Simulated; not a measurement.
# Angle-resolved view of the (111) face of fcc Rh (6-atom slab), part 2 of 3

How far below the vacuum do the levels of the (111) face of fcc Rh (6-atom slab) lie, and where along the normal do they sit?

DFT, r2SCAN, plane-wave PAW, default files, scalar-relativistic (the session's first sound run).

So far, work function, upper face (eV): step 3 (relaxing the atoms) 5.15.

## (4) Bands by layer

This is the main run. States are solved along the surface zone's path and weighed by where they lie along the normal, since photoemission sees the top layers.

Input file input.yaml:

```yaml
crystal:
  lattice:
    - [2.6839652093, 0.0, 0.0]
    - [1.3419826047, 2.3243820541, 0.0]
    - [0.0, 0.0, 26.9572420838]
  atoms:
    - { symbol: Rh, position: [0.0, 0.0, 0.701345364] }
    - { symbol: Rh, position: [0.3333333333, 0.3333333333, 0.6215807829] }
    - { symbol: Rh, position: [0.6666666667, 0.6666666667, 0.540646747] }
    - { symbol: Rh, position: [0.0, 0.0, 0.459353253] }
    - { symbol: Rh, position: [0.3333333333, 0.3333333333, 0.3784192171] }
    - { symbol: Rh, position: [0.6666666667, 0.6666666667, 0.298654636] }
kpoints:
  mp_grid: { grid: [18, 18, 1] }
scf:
  occupations: { method: fermi_dirac, width: 0.05 }
  n_extra_bands: 8
hamiltonian:
  xc: r2scan
  pseudopotentials: { kind: paw }
output:
  forces: true
  write_potential: true
  volumetric_format: []
  efg: { contact_densities: true }
  dos:
    projected: true
    de: 0.05
    e_range: [-30, 12]
    method: { smearing: { sigma: 0.15, scheme: gaussian } }
  eigenstates:
    kpoints:
      - [-0.33333333, 0.33333333, 0.0]
      - [-0.36666667, 0.31666667, 0.0]
      - [-0.4, 0.3, 0.0]
      - [-0.43333333, 0.28333333, 0.0]
      - [-0.46666667, 0.26666667, 0.0]
      - [0.5, 0.25, 0.0]
      # [... 40 more points ...]
      - [-0.36666667, 0.26666667, 0.0]
      - [-0.35, 0.3, 0.0]
    e_range: [-8.0, 4.0]
    unfold:
      supercell_matrix: [[1, 0, 0], [0, 1, 0], [0, 0, 1]]
      layers:
        axis: 3
        edges: [0.150271, 0.418887, 0.418987, 0.581013, 0.581113, 0.849728]
```

The run is started by

```
> dft run input.yaml --threads 2 --pin off --max-ram 6144MiB --backend cpu --events-out ev --progress --plain --runs-dir out
```

Numbers of over 12 decimals in the logs are rounded to 6 here.

The program printed:

```text
[...]
Crystal: 6 atoms, lattice volume = 168.174 Å³
Basis set: ecut = 500 eV, 4215 PW (Γ), exchange–correlation on 80×80×800 points (64 copies of the dense FFT grid, shifted against one another)
Bands: 59, of which v1, the nominal top of the filled ones, is band 51 counted from 1 (50 counted from 0)
Symmetry: 12 space group operations
[...]
k-points: 37 of 324
[...]
SCF iter   1: F=—  HF=-38489.849018 eV  |F-HF|=—  |Δ(HF+E_count)|=         —  Δρ=9.69e-3  dr2=3.45e-1  dr2_τ=6.20e-2  ethr=1.77e-3  ⟨swp⟩=8.1  Hψ=9749  notcnv=0  defer=3
[...]
SCF iter   9: F=-38489.909164 eV  HF=-38489.909164 eV  |F-HF|=7.61e-9  |Δ(HF+E_count)|=   6.83e-8  Δρ=4.67e-6  dr2=3.35e-8  dr2_τ=2.31e-9  ethr=9.80e-11  ⟨swp⟩=15.7  Hψ=18526  notcnv=0
SCF 1 converged in 9 iterations: F = -38489.909164 eV  dr2 = 3.35e-8
[...]
SCF converged after 9 iterations
Free energy (F): -38489.909164 eV
[...]
Internal energy: -38489.840972 eV  (E = F + TS)
E sigma→0 (E₀):  -38489.875068 eV
Entropy (-TS):   -0.068192 eV (-11.365 meV/atom)
Fermi energy:    8.291564 eV
[...]
--- Forces (eV/Å), atoms counted from 1 ---
  atom   1  Rh     0.00000000    -0.00000000     0.02472618
  atom   2  Rh    -0.00000000     0.00000000    -0.02335313
  atom   3  Rh    -0.00000000    -0.00000000     0.18129816
  atom   4  Rh     0.00000000     0.00000000    -0.18129816
  atom   5  Rh     0.00000000    -0.00000000     0.02335313
  atom   6  Rh    -0.00000000     0.00000000    -0.02472618
  max |Σ_I F_I| component: 1.39e-17 eV/Å
[...]
atom   1  Rh V_zz =    +2.887804   η = 0.0000   by run symmetry: allowed
            electrostatic potential = -7014.582996 V   contact ρ = 789346.739437 e/Å³
  atom   2  Rh V_zz =    -0.088741   η = 0.0000   by run symmetry: allowed
            electrostatic potential = -7014.152848 V   contact ρ = 789350.213997 e/Å³
  atom   3  Rh V_zz =    +0.052291   η = 0.0000   by run symmetry: allowed
            electrostatic potential = -7014.224618 V   contact ρ = 789350.818685 e/Å³
  atom   4  Rh V_zz =    +0.052291   η = 0.0000   by run symmetry: allowed
            electrostatic potential = -7014.224618 V   contact ρ = 789350.818685 e/Å³
  atom   5  Rh V_zz =    -0.088741   η = 0.0000   by run symmetry: allowed
            electrostatic potential = -7014.152848 V   contact ρ = 789350.213997 e/Å³
  atom   6  Rh V_zz =    +2.887804   η = 0.0000   by run symmetry: allowed
            electrostatic potential = -7014.582996 V   contact ρ = 789346.739437 e/Å³
--- Band table (eV; the first three rows and the last of 37) ---
  k-point 0: bands = [... 47 lower, 7.1599, 7.1762, 7.1762, 7.3204, 7.4399, 7.4399, 7.9777, 7.9777, ... 4 higher]
  k-point 1: bands = [... 47 lower, 6.9994, 7.0065, 7.2297, 7.2399, 7.4621, 7.5744, 7.9748, 7.9836, ... 4 higher]
  k-point 2: bands = [... 47 lower, 6.8154, 6.8263, 7.0879, 7.2089, 7.3485, 7.5096, 7.5415, 7.9960, ... 4 higher]
  k-point 36: bands = [... 47 lower, 7.2028, 8.2455, 8.2455, 8.4451, 8.6156, 8.6156, 8.6881, 15.4995, ... 4 higher]
```

The job ended after 45 s (2 threads of Arm Neoverse V1, shared host; peak memory 0.93 GiB).

This step gave:

```
free energy                                    : -38489.9092 eV
energy at zero smearing                        : -38489.8751 eV
smearing term TS                               : 0.06819 eV
Fermi energy                                   : 8.292 eV
share of occupied states in no projected shell : 0.0106 of the occupied states in the window
DOS at the Fermi level                         : 8.313 states/eV/cell
work function, upper face                      : 5.144 eV
work function, lower face                      : 5.144 eV
```

A(k,E), total over k along the path and E. Zero: Fermi level.

Values in eV⁻¹, 12 rows by 16 columns, each cell a mean:
```
4.8 2.6 2.7 4.9 3.3 3.5 4.5 3.9 3.0 3.0 6.1 6.2 4.4 5.2 4.8 5.0
2.1 2.8 3.3 4.4 4.4 4.8 5.1 5.1 4.0 4.7 5.9 3.5 2.8 3.4 3.3 2.2
4.6 4.1 3.8 4.0 5.2 5.5 5.8 5.6 5.3 5.6 4.5 2.6 2.4 2.9 3.5 4.3
2.9 3.8 3.7 4.7 6.2 4.3 2.6 3.3 5.8 6.5 3.8 3.1 3.0 2.7 3.8 3.2
5.2 5.0 4.9 4.2 6.7 9.1 8.9 9.2 9.0 6.6 5.0 3.4 2.8 3.4 4.2 5.0
4.5 4.1 5.0 6.0 5.2 7.4 9.5 8.7 5.3 3.9 4.0 3.6 3.5 3.3 3.5 4.5
4.6 4.9 4.8 4.2 4.8 2.9 1.5 2.0 4.1 3.9 2.3 2.0 2.1 2.5 3.8 4.6
6.5 5.8 5.5 6.2 3.2 0.9 0.6 0.7 1.7 3.8 3.2 2.2 2.0 2.7 4.8 6.4
3.7 4.1 4.5 3.5 3.4 2.2 1.0 1.5 3.1 3.6 4.4 4.2 3.9 4.3 4.8 3.7
0.6 0.8 0.9 1.4 1.9 2.9 3.3 3.3 2.3 2.4 3.5 4.7 4.8 4.3 1.9 0.7
0.2 0.3 0.3 0.4 1.3 1.5 1.8 1.6 1.5 0.9 0.6 1.1 1.6 1.0 0.4 0.2
0.1 0.2 0.2 0.2 0.4 1.3 1.4 1.4 0.9 0.2 0.2 0.3 0.3 0.3 0.2 0.1
```
Columns: k along the path (Å⁻¹) from 0 to 3.69; rows upwards: E (eV) from -7.7 to 0.353.

A(k,E), top over k along the path and E. Zero: Fermi level.

Ten even steps from '0' (0.04 eV⁻¹) to '9' (3.86 eV⁻¹), each cell a mean:
```
442123532334443332246644455444
332212443224343222365433343333
112233343344334333454222233211
233333443455655434443322223232
333322234444444544443122223223
222223346432123455442222223422
122223455432222456532222112331
555554345666666676533222222345
544444345898888865443322223445
433335554579997543333222233334
233344544455455432322233222332
333333334321112343211112222233
544444443100000123211111113445
555445542000000013322111123455
444444433100000123333222233444
223333222310001222333433344322
001111111232223222233333343110
000000011122322111122333321000
000000001111211111000122110000
000000000110001100000000000000
000000000011111000000000000000
000000000000000000000000000000
```
Columns: k along the path (Å⁻¹) from 0 to 3.69; rows upwards: E (eV) from -7.7 to 0.353.

A(k,E), middle over k along the path and E. Zero: Fermi level.

Ten even steps from '0' (0.05 eV⁻¹) to '9' (5.03 eV⁻¹), each cell a mean:
```
431112321112121111124533333334
111001221112222111244211222111
011111222222222222243111121110
111112232234443222332211112111
333332232235554223321111111223
333222234332113333321111122223
111222233321112333311222112221
011222224432223454322211222210
122221235665456665432211122221
432223333469997433333322222134
222233332356665322222222211122
122322223431112432211111121221
333333333100000122211000112333
454333431000000012211111112244
443334431000000012221111112344
334444222100000122222211123333
011221211210001222233322233210
000000111122112111223444432100
000000011012221011001223210000
000000001000000010000000000000
000000000100000100000000000000
000000000010001000000000000000
```
Columns: k along the path (Å⁻¹) from 0 to 3.69; rows upwards: E (eV) from -7.7 to 0.353.

Peaks of A(k,E) at the labelled points: for each region the eleven nearest the zero at most, each over 6 % of that point's highest, and the highest may be left out; weight and spread sum the levels within three half widths or 0.3 eV, so near peaks share levels. Peaks of the spectral function, the first 40 of 66 rows:

| point | weight on | E (eV) | A (1/eV) | weight near the peak | rms spread of levels (eV) |
| --- | --- | --- | --- | --- | --- |
| K | total | -5.14 | 6.419 | 6 | 0.204 |
| K | total | -4.82 | 6.537 | 9 | 0.323 |
| K | total | -4.4 | 7.173 | 8 | 0.302 |
| K | total | -4.06 | 5.373 | 5 | 0.18 |
| K | total | -3.24 | 6.193 | 4 | 0.123 |
| K | total | -2.54 | 7.35 | 5 | 0.181 |
| K | total | -1.46 | 5.925 | 5 | 0.187 |
| K | total | -1.12 | 4.769 | 5 | 0.187 |
| K | total | 0.3 | 6.468 | 6 | 0.178 |
| K | top | -4.8 | 2.213 | 2.578 | 0.298 |
| K | top | -4.4 | 2.169 | 2.856 | 0.328 |
| K | top | -4.04 | 2.081 | 1.722 | 0.182 |
| K | top | -3.24 | 1.76 | 1.027 | 0.122 |
| K | top | -2.54 | 3.396 | 2.227 | 0.145 |
| K | top | -1.46 | 1.387 | 1.485 | 0.19 |
| K | top | -1.1 | 1.859 | 1.485 | 0.19 |
| K | top | 0.02 | 2.076 | 2.023 | 0.183 |
| K | middle | -5.16 | 3.179 | 2.459 | 0.193 |
| K | middle | -4.4 | 2.834 | 2.286 | 0.22 |
| K | middle | -3.24 | 2.673 | 1.945 | 0.124 |
| K | middle | -1.46 | 3.151 | 2.03 | 0.089 |
| K | middle | 0.32 | 2.619 | 1.953 | 0.146 |
| Γ | total | -7.28 | 2.019 | 1 | 0 |
| Γ | total | -6.38 | 3.675 | 4 | 0.234 |
| Γ | total | -5.98 | 3.753 | 4 | 0.234 |
| Γ | total | -3.12 | 13.67 | 15 | 0.28 |
| Γ | total | -2.6 | 9.419 | 12 | 0.273 |
| Γ | total | -1.08 | 9.327 | 7 | 0.121 |
| Γ | total | -0.32 | 4.763 | 6 | 0.448 |
| Γ | total | 0.28 | 5.007 | 6 | 0.352 |
| Γ | top | -7.28 | 0.787 | 0.419 | 0 |
| Γ | top | -6.38 | 0.964 | 1.362 | 0.227 |
| Γ | top | -5.96 | 1.561 | 1.362 | 0.227 |
| Γ | top | -3.12 | 4.143 | 4.916 | 0.29 |
| Γ | top | -2.58 | 3.793 | 4.359 | 0.279 |
| Γ | top | -1.04 | 2.832 | 2.196 | 0.123 |
| Γ | top | -0.32 | 1.498 | 2.327 | 0.475 |
| Γ | top | 0.26 | 2.056 | 2.137 | 0.323 |
| Γ | middle | -7.28 | 0.444 | 0.161 | 0 |
| Γ | middle | -6.38 | 1.746 | 1.275 | 0.166 |

The DOS has structure finer than the step of the table below, so its rows give means over 0.5 eV, whole bins alone (the curve runs from -9.78 to 0.125 eV). Peaks (eV: height): total -5.38: 10.2, -2.77: 12.5, -1.68: 9.49, -0.88: 9.46; Rh 4d -5.38: 8.84, -2.77: 11.8, -1.68: 8.88, -0.88: 8.87; Rh 5s -5.78: 1.59, -2.38: 0.598; Rh 5p* -4.38: 0.123, -2.27: 0.216, -1.77: 0.198.

* holds the states left over by the projection beside any projected weight of its own. DOS against E, zero at the Fermi level; means over each step; values in states/eV/cell:

| E (eV) | total | Rh 4d | Rh 5s | Rh 5p* |
| --- | --- | --- | --- | --- |
| -9.0 | 0 | 0 | 0 | 0 |
| -8.5 | 2.1e-4 | 0 | 2.1e-4 | 1.3e-6 |
| -8.0 | 0.0855 | 2.4e-4 | 0.0846 | 7.1e-4 |
| -7.5 | 0.234 | 0.00308 | 0.228 | 0.00328 |
| -7.0 | 0.441 | 0.0186 | 0.414 | 0.00874 |
| -6.5 | 1.29 | 0.670 | 0.600 | 0.0169 |
| -6.0 | 5.64 | 4.36 | 1.24 | 0.0475 |
| -5.5 | 9.54 | 8.06 | 1.39 | 0.0900 |
| -5.0 | 8.81 | 7.88 | 0.822 | 0.101 |
| -4.5 | 7.29 | 6.78 | 0.395 | 0.114 |
| -4.0 | 6.94 | 6.56 | 0.280 | 0.103 |
| -3.5 | 7.74 | 7.23 | 0.395 | 0.114 |
| -3.0 | 11.5 | 10.9 | 0.489 | 0.163 |
| -2.5 | 11.2 | 10.5 | 0.558 | 0.192 |
| -2.0 | 7.83 | 7.16 | 0.497 | 0.172 |
| -1.5 | 8.60 | 8.01 | 0.420 | 0.169 |
| -1.0 | 8.76 | 8.22 | 0.400 | 0.133 |
| -0.5 | 8.01 | 7.55 | 0.338 | 0.120 |

Sums over each group's atoms; a table of it gives point samples, which can step over narrow peaks. Table of DOS of the group by E, zero at the Fermi level; 7 of 10 lines; values in states/eV:

| E (eV) | other layers: Rh 4d | layer 1: Rh 4d | layer 2: Rh 4d | layer 3: Rh 4d | middle: Rh 4d | other layers: Rh 5s | layer 1: Rh 5s |
| --- | --- | --- | --- | --- | --- | --- | --- |
| -8.5 | 0 | 0 | 0 | 0 | 0 | 7.0e-6 | 1.1e-6 |
| -8.0 | 7.6e-5 | 2.7e-5 | 4.8e-5 | 2.5e-5 | 2.5e-5 | 0.0178 | 0.00277 |
| -7.5 | 8.5e-4 | 3.3e-4 | 5.3e-4 | 3.0e-4 | 3.0e-4 | 0.0484 | 0.00783 |
| -7.0 | 0.00529 | 0.00133 | 0.00395 | 0.00260 | 0.00260 | 0.128 | 0.0275 |
| -6.5 | 0.117 | 0.0191 | 0.0980 | 0.143 | 0.143 | 0.183 | 0.0413 |
| -6.0 | 1.13 | 0.210 | 0.923 | 1.07 | 1.07 | 0.345 | 0.0940 |
| -5.5 | 2.50 | 0.648 | 1.85 | 1.67 | 1.67 | 0.454 | 0.186 |
| -5.0 | 2.85 | 1.17 | 1.68 | 1.12 | 1.12 | 0.326 | 0.216 |
| -4.5 | 2.29 | 1.15 | 1.14 | 1.09 | 1.09 | 0.138 | 0.0875 |
| -4.0 | 2.03 | 0.991 | 1.04 | 1.25 | 1.25 | 0.0914 | 0.0442 |
| -3.5 | 2.37 | 1.14 | 1.24 | 1.20 | 1.20 | 0.134 | 0.0618 |
| -3.0 | 3.60 | 1.74 | 1.85 | 1.89 | 1.89 | 0.151 | 0.0747 |
| -2.5 | 3.74 | 2.27 | 1.47 | 1.48 | 1.48 | 0.165 | 0.110 |
| -2.0 | 2.40 | 1.47 | 0.930 | 0.960 | 0.960 | 0.186 | 0.135 |
| -1.5 | 2.63 | 1.57 | 1.06 | 1.40 | 1.40 | 0.155 | 0.0944 |
| -1.0 | 2.86 | 1.73 | 1.12 | 1.32 | 1.32 | 0.153 | 0.110 |
| -0.5 | 2.66 | 1.46 | 1.21 | 0.975 | 0.975 | 0.125 | 0.0933 |
| 0.0 | 2.92 | 1.58 | 1.33 | 1.02 | 1.02 | 0.139 | 0.0988 |

This run's widths, added to any smearing of the DOS itself: Gaussian 0.3 eV, Lorentzian 0.1 eV plus 0.03 an eV of depth. Table of intensity by binding energy, zero at the Fermi level; values in % of the maximum within 13 eV:

| binding energy (eV) | 21.2 eV | 150 eV | 1486.7 eV | 5950 eV | 8047.8 eV |
| --- | --- | --- | --- | --- | --- |
| -1.0 | 1.45 | 1.46 | 1.45 | 1.47 | 1.48 |
| -0.5 | 3.08 | 3.11 | 3.08 | 3.09 | 3.11 |
| 0.0 | 37.0 | 37.4 | 36.8 | 36.7 | 36.7 |
| 0.5 | 69.9 | 70.5 | 69.5 | 69.3 | 69.2 |
| 1.0 | 76.3 | 76.9 | 76.0 | 76.1 | 76.1 |
| 1.5 | 74.4 | 74.7 | 74.4 | 74.9 | 75.1 |
| 2.0 | 70.0 | 71.1 | 69.9 | 71.0 | 71.8 |
| 2.5 | 94.4 | 95.3 | 94.1 | 94.5 | 94.9 |
| 3.0 | 95.5 | 94.9 | 95.9 | 95.9 | 95.9 |
| 3.5 | 68.8 | 68.2 | 69.3 | 69.8 | 70.1 |
| 4.0 | 61.7 | 61.0 | 62.2 | 62.4 | 62.5 |
| 4.5 | 62.9 | 62.7 | 63.4 | 64.5 | 65.2 |
| 5.0 | 69.1 | 69.3 | 70.3 | 74.2 | 76.8 |
| 5.5 | 65.8 | 65.4 | 68.4 | 76.0 | 81.1 |
| 6.0 | 37.9 | 37.8 | 40.3 | 48.0 | 53.2 |
| 6.5 | 11.1 | 11.7 | 12.3 | 17.2 | 20.5 |
| 7.0 | 3.23 | 3.88 | 3.91 | 7.26 | 9.58 |
| 7.5 | 1.70 | 2.10 | 2.10 | 4.11 | 5.50 |
| 8.0 | 1.11 | 1.28 | 1.29 | 2.19 | 2.82 |
| 8.5 | 0.800 | 0.837 | 0.855 | 1.10 | 1.27 |
| 9.0 | 0.614 | 0.629 | 0.644 | 0.768 | 0.853 |
| 9.5 | 0.489 | 0.498 | 0.509 | 0.590 | 0.645 |

Maxima picked by a test of local sharpness, so broad peaks and shoulders can be missing; peaks within 0.45 eV of a curve's cut are left out. Valence peaks, by row:

| photon energy (eV) | binding energy (eV) | height (% of the maximum within 13 eV) | main shell | its share (%) |
| --- | --- | --- | --- | --- |
| 21.2 | 5.2 | 71.48 | Rh 4d | 99.89 |
| 21.2 | 2.75 | 100 | Rh 4d | 99.92 |
| 21.2 | 1.65 | 76.35 | Rh 4d | 99.9 |
| 21.2 | 0.9 | 77.52 | Rh 4d | 99.92 |
| 150 | 5.2 | 71.51 | Rh 4d | 96.92 |
| 150 | 2.75 | 100 | Rh 4d | 98.84 |
| 150 | 1.65 | 76.79 | Rh 4d | 98.6 |
| 150 | 0.9 | 78.28 | Rh 4d | 98.75 |
| 1487 | 5.25 | 73.28 | Rh 4d | 97.64 |
| 1487 | 2.75 | 100 | Rh 4d | 99.09 |
| 1487 | 1.65 | 76.3 | Rh 4d | 98.93 |
| 1487 | 0.9 | 77.15 | Rh 4d | 99.05 |
| 5950 | 5.3 | 79.24 | Rh 4d | 86.08 |
| 5950 | 2.75 | 100 | Rh 4d | 94.58 |
| 5950 | 1.65 | 76.84 | Rh 4d | 93.71 |
| 5950 | 0.9 | 77.19 | Rh 4d | 94.37 |
| 8048 | 5.35 | 83.48 | Rh 4d | 78.39 |
| 8048 | 2.75 | 100 | Rh 4d | 91.5 |
| 8048 | 1.65 | 77.22 | Rh 4d | 90.21 |
| 8048 | 0.9 | 77.28 | Rh 4d | 91.18 |

The planar mean, electrostatic potential oscillates, so the rows of the table below give means over windows of 2.16 Å about each position, cut where the curve ends. Its maxima inside the range that stand out by 2 % of the span (Å: eV): 9.2: -0.996, 11.3: -0.859, 13.5: -0.757, 15.6: -0.859, 17.8: -0.996. Its minima: 8.1: -26.0, 10.2: -26.2, 12.4: -26.2, 14.6: -26.2, 16.7: -26.2, 18.9: -26.0.

From the Fermi level. The planar mean, electrostatic potential by z; means over each step:

z (Å), planar mean, electrostatic potential (eV) and a bar from the least value:
```
     1.08        5.1 ##############################
     3.24        5.1 ##############################
     5.40        5.0 ##############################
     7.56      -11.1 ####
     9.72      -13.4 
    11.88      -13.2 
    14.04      -13.1 
    16.20      -13.2 
    18.36      -13.2 
    20.52        2.1 #########################
    22.68        5.1 ##############################
    24.84        5.1 ##############################
```

Shapes are the site's partial DOS without matrix elements, which overweights lines from ligand s bands. Intensity, Rh L-beta2 against emission energy less the core level's binding energy, zero at the Fermi level; read off at these points:

| emission energy less the core level's binding energy (eV) | intensity, Rh L-beta2 (% of the unpolarised maximum) |
| --- | --- |
| -9.50 | 7.69 |
| -9.00 | 9.38 |
| -8.50 | 11.7 |
| -8.00 | 15.1 |
| -7.50 | 20.3 |
| -7.00 | 28.1 |
| -6.50 | 39.6 |
| -6.00 | 53.8 |
| -5.50 | 67.3 |
| -5.00 | 77.1 |
| -4.50 | 83.5 |
| -4.00 | 89.0 |
| -3.50 | 94.7 |
| -3.00 | 99.2 |
| -2.68 | 100.0 |
| -2.50 | 99.5 |
| -2.00 | 95.8 |
| -1.50 | 90.1 |
| -1.00 | 82.0 |
| -0.50 | 69.9 |
| 0.00 | 53.9 |
| 0.50 | 38.1 |
| 1.00 | 26.4 |

Window up to 0.1 eV. Shell moments, by row:

| element | shell | occupied states an atom | centre of occupied part (eV) | rms width of occupied part (eV) | centre up to the window's top (eV) | rms width up to the window's top (eV) |
| --- | --- | --- | --- | --- | --- | --- |
| Rh | 5s | 0.7268 | -4.322 | 2.05 | -4.229 | 2.126 |
| Rh | 5p* | 0.1335 | -2.852 | 1.677 | -2.769 | 1.724 |
| Rh | 4d | 8.14 | -3.008 | 1.73 | -2.893 | 1.797 |

Recipe: projected DOS times atomic cross section and asymmetry factor (unpolarised light, 60° from the beam), occupied states only, Fermi edge at 300 K, a Lorentzian width of 0.1 eV growing by 0.03 eV per eV of binding energy, and a resolution of 0.3 eV. Each atom is damped by exp[−depth/(λ cos θ)], θ = 30° from the normal, λ from the universal curve. Curves are cut 10 eV under the photon energy, above any shell that the free atom's threshold puts out of reach, or at the lower edge of the window: 9.8 eV at 21.2 eV, 9.8 eV at 150 eV, 9.8 eV at 1486.7 eV, 9.8 eV at 5950 eV and 9.8 eV at 8047.8 eV. A star in tables and legends marks shells that hold the states left over by the projection (1.1 % of the filled ones), a stand-in for orbitals that the files don't project on. Matrix elements of the solid and inelastic losses aren't modelled, nor non-dipole terms, which matter above 3 keV.

How the area divides among the shells (%):

| shell | 21.2 eV | 150 eV | 1486.7 eV | 5950 eV | 8047.8 eV |
| --- | --- | --- | --- | --- | --- |
| Rh 5s | 0.0 | 2.0 | 1.5 | 9.1 | 14.1 |
| Rh 4d | 99.9 | 97.9 | 98.4 | 90.5 | 85.5 |

Cross sections used, in Mb an electron:

| shell | 21.2 eV | 150 eV | 1486.7 eV | 5950 eV | 8047.8 eV |
| --- | --- | --- | --- | --- | --- |
| Rh 5s | 0.015 | 0.0092 | 2.5e-4 | 1.8e-5 | 9.4e-6 |
| Rh 4d | 3.0 | 0.045 | 0.0015 | 1.7e-5 | 5.4e-6 |

Regions along c: top from 15.7 to 22.9 Å, middle from 11.3 to 15.7 Å.

States with weight above 0.08 nearest the zero at K of the zone, within the window kept, -8.0 to 0.4 eV (levels that the program groups as degenerate share a row):

| E (eV) | weight, total | weight, top | weight, middle |
| --- | --- | --- | --- |
| -2.56 | 1.00 | 0.50 | 0.00 |
| -2.56 | 1.00 | 0.50 | 0.00 |
| -2.52 | 2.00 | 0.97 | 0.05 |
| -1.49 | 2.00 | 0.52 | 0.97 |
| -1.44 | 1.00 | 0.03 | 0.95 |
| -1.09 | 2.00 | 0.94 | 0.11 |
| -0.05 | 2.00 | 0.83 | 0.33 |
| 0.15 | 1.00 | 0.42 | 0.16 |
| 0.32 | 2.00 | 0.37 | 1.26 |
| 0.40 | 1.00 | 0.40 | 0.20 |

States with weight above 0.08 nearest the zero at Γ of the zone, within the window kept, -8.0 to 0.4 eV (levels that the program groups as degenerate share a row):

| E (eV) | weight, total | weight, top | weight, middle |
| --- | --- | --- | --- |
| -2.96 | 2.00 | 0.56 | 0.87 |
| -2.61 | 2.00 | 0.94 | 0.13 |
| -2.55 | 2.00 | 0.86 | 0.28 |
| -2.37 | 1.00 | 0.39 | 0.21 |
| -1.13 | 2.00 | 0.25 | 1.49 |
| -1.11 | 2.00 | 0.81 | 0.38 |
| -0.97 | 1.00 | 0.32 | 0.35 |
| -0.85 | 2.00 | 0.81 | 0.39 |
| -0.31 | 2.00 | 0.58 | 0.84 |
| 0.25 | 2.00 | 0.94 | 0.12 |

States with weight above 0.08 nearest the zero at M of the zone, within the window kept, -8.0 to 0.4 eV (levels that the program groups as degenerate share a row):

| E (eV) | weight, total | weight, top | weight, middle |
| --- | --- | --- | --- |
| -2.69 | 1.00 | 0.42 | 0.15 |
| -2.37 | 1.00 | 0.29 | 0.42 |
| -1.95 | 1.00 | 0.28 | 0.45 |
| -1.82 | 1.00 | 0.32 | 0.36 |
| -1.29 | 1.00 | 0.41 | 0.17 |
| -0.84 | 1.00 | 0.29 | 0.42 |
| -0.62 | 1.00 | 0.42 | 0.16 |
| 0.01 | 1.00 | 0.46 | 0.08 |
| 0.09 | 1.00 | 0.34 | 0.32 |
| 0.41 | 1.00 | 0.32 | 0.36 |

The largest force component on a free atom is 0.025 eV/Å, so the atoms are at rest for these settings too. At the Fermi level the DOS is 8.31 states/eV a cell, and on the broadened curves Rh 4d holds 94 % of the total there.

(Part 2 of 3 ends here.)

[Logs are printed without paths, hosts, clocks, repeated set-up lines and the standing remarks that a program may print on its own settings, such as how far it seeks lower states.]

[Hosts, paths, dates, database ids (printed as entryN), source tags and the programs' standing remarks are cut or masked in the printed files.]

[Maps of the electrostatic potential energy from the program leave out the sawtooth potential of an applied field or a dipole correction, so their vacuum need not be flat; work functions include it.]
